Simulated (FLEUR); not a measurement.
# Néel temperature of NiO from two exchange couplings: mean field and the moment expansion of the spin-wave sum

An ordering temperature tells up to what heat an antiferromagnet can serve, for instance as the pinning layer of a magnetic sensor. For NiO we ask how much of the full random-phase (RPA) result can be had by hand from two computed couplings, and how near that comes to the measured Néel temperature.

## From mean field to the spin-wave sum

Let the moments be classical unit vectors **e**ᵢ with energy

E = −Σ J_ij **e**ᵢ·**e**ⱼ,

each pair counted twice. One moment then feels the field 2Σ J_ij⟨**e**ⱼ⟩. A free unit vector in a weak field h has the average h/(3k_BT), so order with wave vector Q sets in at

k_BT_MF = (2/3) J(Q),

where J(q) is the lattice Fourier sum of the couplings and Q the wave vector at which it is largest. This neglects the correlation of neighbouring fluctuations.

To include it, we let the moments fluctuate as independent waves and hold their length at one only on average, by a multiplier λ. Equipartition gives each of the three components of a wave the mean square k_BT/[2(λ − J(q))]. The length condition is then

1 = (3k_BT/2) ⟨1/(λ − J(q))⟩,

with the average taken over the Brillouin zone. Order appears when λ falls to J(Q):

k_BT = (2/3) J(Q)/W,  W = ⟨1/(1 − γ)⟩,  γ = J(q)/J(Q).

This is the classical RPA result. Expanded,

W = 1 + ⟨γ⟩ + ⟨γ²⟩ + ⟨γ³⟩ + …,

where ⟨γⁿ⟩ counts closed walks of n steps, each step weighted by its coupling over J(Q). No site couples to itself, so ⟨γ⟩ = 0.

## The couplings of NiO

| quantity | symbol | value | unit | origin |
| --- | --- | --- | --- | --- |
| spin of the Ni ion | S | 1.0 | – | computed [1] |

[1] Computed: FLEUR, PBE+U (U − J: Ni 6 eV), k mesh 12×12×12, smearing 0.1 eV.

Constants: k_B = 8.6173×10⁻⁵ eV/K.

Ni–Ni couplings, E = −Σ over ordered pairs i ≠ j of J_ij e_i·e_j (unit vectors, each pair counted twice, J > 0 parallel); σ is the sum of cos(angle between the two moments) over the shell in the ordered pattern (computed: FLEUR, PBE+U (U − J: Ni 6 eV), smearing 0.1 eV, couplings fitted to total energies of 3 collinear orders):

| shell | distance (Å) | neighbours z | J (meV) | σ |
| --- | --- | --- | --- | --- |
| 1 | 2.940 | 12 | 0.5818 | 0 |
| 2 | 4.170 | 6 | −7.678 | −6 |

The starting structures of one or more of the runs came from the Crystallography Open Database. The cell is the measured one, not relaxed.

The Ni ions form a face-centred cubic lattice. In the ordered pattern half of the first neighbours are parallel and half antiparallel, so they cancel. All six second neighbours, reached through an oxygen ion in a straight Ni–O–Ni line, are antiparallel.

## Mean field

J(Q) = 0 × 0.5818 + (−6) × (−7.678) = 46.07 meV

T_MF = 2 × 46.07×10⁻³ eV / (3 × 8.6173×10⁻⁵ eV/K) = 356.4 K

## Second and third moments

A closed walk of two steps goes out and back:

⟨γ²⟩ = (12 × 0.5818² + 6 × 7.678²)/46.07² = (4.062 + 353.7)/46.07² = 0.169

T₂ = 356.4 K/(1 + 0.169) = 304.9 K

Three steps must form a triangle. Second-shell steps alone form none. Two first neighbours share four common first neighbours, which gives 12 × 4 = 48 walks. Two second neighbours also share four, which gives 6 × 4 = 24 walks, times three for the position of the long step:

⟨γ³⟩ = (48J₁³ + 72J₁²J₂)/J(Q)³ = −0.00182

The same value follows from averaging γ³ over a 12×12×12 mesh of q, with a the cube edge (the second-neighbour distance), x = q_x a/2 and likewise y and z:

J(q) = 4J₁(cos x cos y + cos y cos z + cos z cos x) + 2J₂(cos 2x + cos 2y + cos 2z)

T₃ = 356.4 K/(1 + 0.169 − 0.00182) = 305.4 K

The third moment changes almost nothing, but this is no sign of convergence: every triangle needs at least two of the weak first-shell steps, so odd moments are small here while even ones are not.

## The tail

The fourth moment, from the same mesh, is ⟨γ⁴⟩ = 0.0718. As a check, second-shell steps alone give 90 closed walks out of 6⁴, or about 0.07.

With J₁ = 0 the lattice falls apart into four simple cubic ones. Odd moments then vanish, and even ones fall at large n as n^(−3/2), the return probability of a random walk in three dimensions. We take this law from n = 4 on. The sum of (4/n)^(3/2) over n = 4, 6, 8, … is 4.56, so

T_tail = 356.4 K/(1.167 + 0.0718 × 4.56) = 238.5 K

For the actual J₁ the law cannot hold to all orders. At x = π, y = z = 0 we have J(q) = −4J₁ + 6J₂, so γ = −(1 + 4J₁/J(Q)), which exceeds one in size by about 5 %. The power series therefore diverges in the end. Its even terms, which carry most of the sum, begin to grow only after a few dozen steps, and 1/(1 − γ) itself is harmless there, but the full series cannot be summed term by term. The tail is thus borrowed from the case J₁ = 0. This costs little, because no closed walk contains just one first-shell step, and J₁ enters W only from second order.

## The quantum spin

The mean square of a spin component is S(S + 1)/3 rather than S²/3, which raises the temperature by the factor (S + 1)/S:

T_q = 238.5 K × (1.0 + 1)/1.0 = 477 K

| step | symbol | value | unit |
| --- | --- | --- | --- |
| J at the ordering vector | J(Q) | 46.07 | meV |
| mean-field temperature | T_MF | 356.4 | K |
| second moment | ⟨γ^2⟩ | 0.169 | – |
| third moment | ⟨γ^3⟩ | −0.00182 | – |
| temperature with the second moment | T_2 | 304.9 | K |
| with the third as well | T_3 | 305.4 | K |
| fourth moment | ⟨γ^4⟩ | 0.0718 | – |
| with a tail: terms from the fourth on taken as ⟨γ⁴⟩(4/n)^(3/2), even n only, as the odd moments are small here; their sum of (4/n)^(3/2) is 4.56 | T_tail | 238.5 | K |
| with the quantum factor | T_q | 477 | K |

| quantity | this estimate | held against | unit | estimate less reference |
| --- | --- | --- | --- | --- |
| Néel temperature, mean field | 356.4 | 235 (a) | K | +121 (+52 %) |
| Néel temperature, second moment | 304.9 | 235 (a) | K | +69.9 (+30 %) |
| Néel temperature, third moment | 305.4 | 235 (a) | K | +70.4 (+30 %) |
| Néel temperature, with the tail | 238.5 | 235 (a) | K | +3.5 (+1.5 %) |
| Néel temperature | 477 | 525 (b) | K | −48 (−9.1 %) |

(a) Full calculation: RPA sum with the same couplings on displaced 12³ and 24³ meshes, extrapolated in 1/N.

(b) Measured: "Spin Selective Evolution of Zhang-Rice State in Binary Transition Metal Oxide" (2023, arXiv:2310.17833); literature value quoted for NiO; literature value quoted in passing in the introduction; NiO not measured in this work.

## What the comparison shows

The RPA reference uses the same couplings and classical moments, so it tests the summation alone. Stopping at the second or third moment leaves the temperature 30 % too high; the tail brings it to within 1.5 %. The sign of this small remainder can be argued from the moments: n^(3/2)⟨γⁿ⟩ still rises from about 0.48 at n = 2 to about 0.57 at n = 4. If it goes on rising, our tail is too small and the temperature too high.

The measured value, quoted in passing in a paper that did not measure NiO, tests couplings and statistics together. Our final estimate lies 9.1 % below it. Without the tail, the quantum factor would have given roughly 610 K, well above it. The RPA is known to lie several per cent below the exact classical transition on simple lattices, which could account for part of the shortfall if the couplings were right. That condition is not secured: three total energies fix two couplings and a constant, with none left over to test whether two shells suffice.

## The limiting input

The accuracy is limited by J₂, and through it by the chosen U. Since J(Q) = −6J₂ and W hardly depends on J₁, the Néel temperature is proportional to |J₂| to a good approximation. A larger U makes the virtual electron transfer behind the coupling more costly and lowers |J₂|. If J₂ were in doubt by 20 %, to take an example, so would be the temperature, by about 100 K. That would exceed the distance to the measured value, so the agreement alone cannot tell an error of the couplings from one of the RPA.

Measured cost of this study's runs, whether or not they are used above (FLEUR, SCF, NiO), all on 2 MPI ranks of Intel Xeon 6975P-C (Granite Rapids), shared host:

| level | atoms | k-mesh | wall time |
| --- | --- | --- | --- |
| PBE+U, LAPW, spin-polarised | 2 | 12×12×12 | 18 s |
| PBE+U, LAPW, spin-polarised | 4 | 12×6×12 | 5.1 min |
| PBE+U, LAPW, spin-polarised | 4 | 12×12×6 | 5.3 min |
| PBE+U, LAPW, spin-orbit | 4 | 12×12×6 | 33 min |
